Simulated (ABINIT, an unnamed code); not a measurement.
# Li2O (Fm-3m): G0W0 with ABINIT, start to end, part 3 of 3

Aim: the G0W0 gap of Li2O (Fm-3m) on LDA, step by step.

ABINIT 10.8.3.22 (patched build); LDA and many-body steps on it, plane waves. Known limits of the many-body steps: not at the basis limit; coarse k mesh.

So far. Step 4 (Empty states on the mesh, 4×4×4 mesh, 85 bands): On this mesh the gap is 4.840 eV. Step 5 (Screening, 4×4×4 mesh, 79 bands, screening to 217.7 eV): Local fields lower ε∞ by 9 %. On a Γ-centred mesh this coarse the value itself is usually too large, while a short band sum pulls it down.

### Step 6. Self-energy, 4×4×4 mesh, 79 bands, screening to 217.7 eV

The self-energy is evaluated for the states that the input lists, and the levels follow from it, in one-shot runs by the linearised quasiparticle equation.

This step: G0W0 on LDA, plane waves, norm-conserving pseudopotentials.

File run.abi:

```
acell 3*1.0 Angstrom
rprim 
  0.000000000000 2.305000000000 2.305000000000
  2.305000000000 0.000000000000 2.305000000000
  2.305000000000 2.305000000000 0.000000000000
ntypat 2
znucl 3 8
natom 3
typat 1 1 2
xred 
  0.250000000000 0.250000000000 0.250000000000
  0.750000000000 0.750000000000 0.750000000000
  0.000000000000 0.000000000000 0.000000000000
pp_dirpath "pseudos"
pseudos "Li.upf, O.upf"
ecut 36
ngkpt 4 4 4
nshiftk 1
shiftk 0 0 0
kptopt 1
chksymbreak 0
istwfk *1
occopt 1
irdwfk 1
optdriver 4
nband 79
gwcalctyp 0
ecutsigx 36
symsigma 1
nkptgw 2
kptgw 
  0.0000000000 0.0000000000 0.0000000000
  0.5000000000 0.5000000000 0.0000000000
bdgw 
  4 10
  5 9
ecuteps 8
irdscr 1
ppmodel 1
indata_prefix "in"
outdata_prefix "out"
tmpdata_prefix "tmp"
```

Run with:

```sh
$ abinit run.abi > log
```

Numbers of over 12 decimals in the logs are rounded to 6 here.

Output:

```text
.Version 10.8.3.22 of ABINIT. v10.8.2 released Aug 2026.

 Symmetries : space group Fm -3 m (#225); Bravais cF (face-center cubic)
[... echo of the input left out ...]
== DATASET  1 ==================================================================
-   mpi_nproc: 1, omp_nthreads: -1 (-1 if OMP is not activated)

--- !DatasetInfo
iteration_state: {dtset: 1, }
dimensions: {natom: 3, nkpt: 8, mband: 79, nsppol: 1, nspinor: 1, nspden: 1, mpw: 1724, }
cutoff_energies: {ecut:  36.0, pawecutdg:  -1.0, }
electrons: {nelect:   1.20000000E+01, charge:   0.00000000E+00, occopt:   1.00000000E+00, tsmear:   1.00000000E-02, }

 SIGMA: Calculation of the GW corrections

 Based on a program developped by R.W. Godby, V. Olevano, G. Onida, and L. Reining.
 Incorporated in ABINIT by V. Olevano, G.-M. Rignanese, and M. Torrent.
.Using double precision arithmetic ; gwpc =  8

[... cell and pseudopotentials left out ...]
--------------------------------------------------------------------------------

 ==== K-mesh for the wavefunctions ====
 Number of points in the irreducible wedge :     8
[... list of points left out ...]
 Together with 48 symmetry operations and time-reversal symmetry
 yields    64 points in the full Brillouin Zone.

 ==== Q-mesh for screening function ====
 Number of points in the irreducible wedge :     8
[... list of points left out ...]
 Together with 48 symmetry operations and time-reversal symmetry
 yields    64 points in the full Brillouin Zone.

 vcoul_init : cutoff-mode = AUXILIARY_FUNCTION
 q-points for optical limit:   1
     1)      0.000010    0.000020    0.000030
 setmesh: FFT mesh size selected  =    36x   36x   36
          total number of points  =        46656

 Number of electrons calculated from density =   12.0000; Expected =   12.0000
 average of density, n =  0.072601
 r_s =    1.4870
 omega_plasma =   25.9912 [eV]

 === KS Band Gaps ===
  >>>> For spin  1
   Minimum direct gap =   5.3066 [eV], located at k-point      :   0.0000  0.0000  0.0000
   Fundamental gap    =   4.8404 [eV], Top of valence bands at :   0.0000  0.0000  0.0000
                                       Bottom of conduction at :   0.5000  0.5000  0.0000
 SIGMA fundamental parameters:
 PLASMON POLE MODEL  1
 number of plane-waves for SigmaX                 1687
 number of plane-waves for SigmaC and W            169
 number of plane-waves for wavefunctions          1687
 number of bands                                    79
 number of independent spin polarizations            1
 number of spinorial components                      1
 number of k-points in IBZ                           8
 number of q-points in IBZ                           8
 number of symmetry operations                      48
 number of k-points in BZ                           64
 number of q-points in BZ                           64
 number of frequencies for dSigma/dE                 9
 frequency step for dSigma/dE [eV]                0.25
 number of omega for Sigma on real axis              0
 max omega for Sigma on real axis  [eV]           0.00
 zcut for avoiding poles [eV]                     0.10

 EPSILON^-1 parameters (SCR file):
 dimension of the eps^-1 matrix on file            169
 dimension of the eps^-1 matrix used               169
 number of plane-waves for wavefunctions          1687
 number of bands                                    79
 number of q-points in IBZ                           8
 number of frequencies                               2
 number of real frequencies                          1
 number of imag frequencies                          1

 matrix elements of self-energy operator (all in [eV])

 Perturbative Calculation

--- !SelfEnergy_ee
iteration_state: {dtset: 1, }
kpoint     : [   0.000,    0.000,    0.000, ]
spin       : 1
KS_gap     :    5.307
QP_gap     :    7.883
Delta_QP_KS:    2.577
data: !SigmaeeData |
     Band     E0 <VxcDFT>   SigX SigC(E0)      Z dSigC/dE  Sig(E)    E-E0       E
        4   0.575 -19.074 -24.686   3.902   0.784  -0.275 -20.415  -1.341  -0.766
        5   0.575 -19.074 -24.686   3.902   0.784  -0.275 -20.415  -1.341  -0.766
        6   0.575 -19.074 -24.686   3.902   0.784  -0.275 -20.415  -1.341  -0.766
        7   5.882 -10.964  -6.079  -3.424   0.846  -0.182  -9.729   1.235   7.117
        8  12.234  -9.780  -3.533  -4.033   0.857  -0.167  -7.883   1.897  14.131
        9  12.234  -9.780  -3.533  -4.033   0.857  -0.167  -7.883   1.897  14.131
       10  12.234  -9.780  -3.533  -4.033   0.857  -0.167  -7.883   1.897  14.131

--- !SelfEnergy_ee
iteration_state: {dtset: 1, }
kpoint     : [   0.500,    0.500,    0.000, ]
spin       : 1
KS_gap     :    6.272
QP_gap     :    8.980
Delta_QP_KS:    2.708
data: !SigmaeeData |
     Band     E0 <VxcDFT>   SigX SigC(E0)      Z dSigC/dE  Sig(E)    E-E0       E
        5  -0.856 -17.100 -22.866   3.867   0.782  -0.278 -18.586  -1.485  -2.342
        6  -0.856 -17.100 -22.866   3.867   0.782  -0.278 -18.586  -1.485  -2.342
        7   5.416  -8.711  -3.876  -3.411   0.858  -0.165  -7.489   1.223   6.638
        8  13.891 -12.976  -5.959  -4.522   0.821  -0.217 -10.926   2.050  15.941
        9  13.891 -12.976  -5.959  -4.522   0.821  -0.217 -10.926   2.050  15.941

== END DATASET(S) ==============================================================
================================================================================

 -outvars: echo values of variables after computation  --------
           etotal      0.0000000000E+00
            nband          79
             nkpt           8
          spgroup         225
 [... the other variables as echoed above ...]

 Calculation completed.
```

Numbers from this step:

* G0W0 gap on the points computed: 7.404 eV
* starting gap on the mesh: 4.840 eV
* k of the valence top: 0, 0, 0
* k of the conduction bottom: 0.5, 0.5, 0
* Z at the valence top: 0.784
* Z at the conduction bottom: 0.858
* least direct G0W0 gap on the computed points: 7.883 eV

The gap on the mesh goes from 4.84 eV to 7.40 eV, a correction of +2.56 eV.

Limits: finite bands, cutoff and mesh; coarse k mesh. v1 is the top filled band, c1 the lowest empty one. The levels before and after the correction (eV, zero at the valence-band top of each column):

```tsv
	conduction bottom	valence top
Kohn-Sham	4.84	0.00
G0W0	7.40	0.00
```

```tsv
	level	energy (eV)
Kohn-Sham	Γ v3-v1	0.000
Kohn-Sham	Γ c1	5.306
Kohn-Sham	Γ c2-c4	11.659
Kohn-Sham	(0.5 0.5 0) v2-v1	-1.432
Kohn-Sham	(0.5 0.5 0) c1	4.840
Kohn-Sham	(0.5 0.5 0) c2-c3	13.316
G0W0	Γ v3-v1	0.000
G0W0	Γ c1	7.883
G0W0	Γ c2-c4	14.897
G0W0	(0.5 0.5 0) v2-v1	-1.576
G0W0	(0.5 0.5 0) c1	7.404
G0W0	(0.5 0.5 0) c2-c3	16.707
```

### Step 8. Outcome

- LDA gap: 4.84 eV, indirect
- G0W0 gap on the mesh: 7.40 eV
- GW settings: 4×4×4 mesh, 79 bands, screening to 217.7 eV, Godby-Needs plasmon pole
- known limits: not at the basis limit; coarse k mesh

**Reading.** G0W0 moves the gap on the mesh from 4.84 eV to 7.40 eV (+2.56 eV), with Z of 0.78 and 0.86 at the edges. Local fields lower the RPA ε∞ on this mesh from 3.09 to 2.83; a Γ-centred mesh this coarse tends to raise both, most where the direct gap is narrow, while a short band sum lowers them. Only 2 of the mesh's irreducible points were corrected, so a valley elsewhere could overtake. Bands and cutoff are finite, so the gap is not at the basis limit. The miss can reach some tenths of an eV and take either sign; the mesh is an error of its own. In the G0W0 run levels were corrected at 2 k points alone, so a gap called «on the mesh» is the least over those, and an edge elsewhere would be missed. The 4×4×4 mesh is coarse for this cell, which bears on the long-range parts of exchange and screening.

[Paths, hosts, dates, memory and timing lines, banners, echoed tables and standing remarks are left out of the program output.]

[Logs are printed without paths, hosts, clocks, repeated set-up lines and the standing remarks that a program may print on its own settings, such as how far it seeks lower states.]

[Runs of the session that timed out or met a known fault of the program may be left out.]

[Hosts, paths, dates, database ids (printed as entryN), source tags and the programs' standing remarks are cut or masked in the printed files.]

[G0W0 gaps are taken among the corrected bands and points alone; a level outside them can change the order at an edge.]

[Where the unnamed code stands beside ABINIT at settings called matched, ABINIT's density can come from a denser mesh and the files from another edition; pairs whose starting gaps differed by over 0.03 eV were left out, so agreement reads better than it is.]
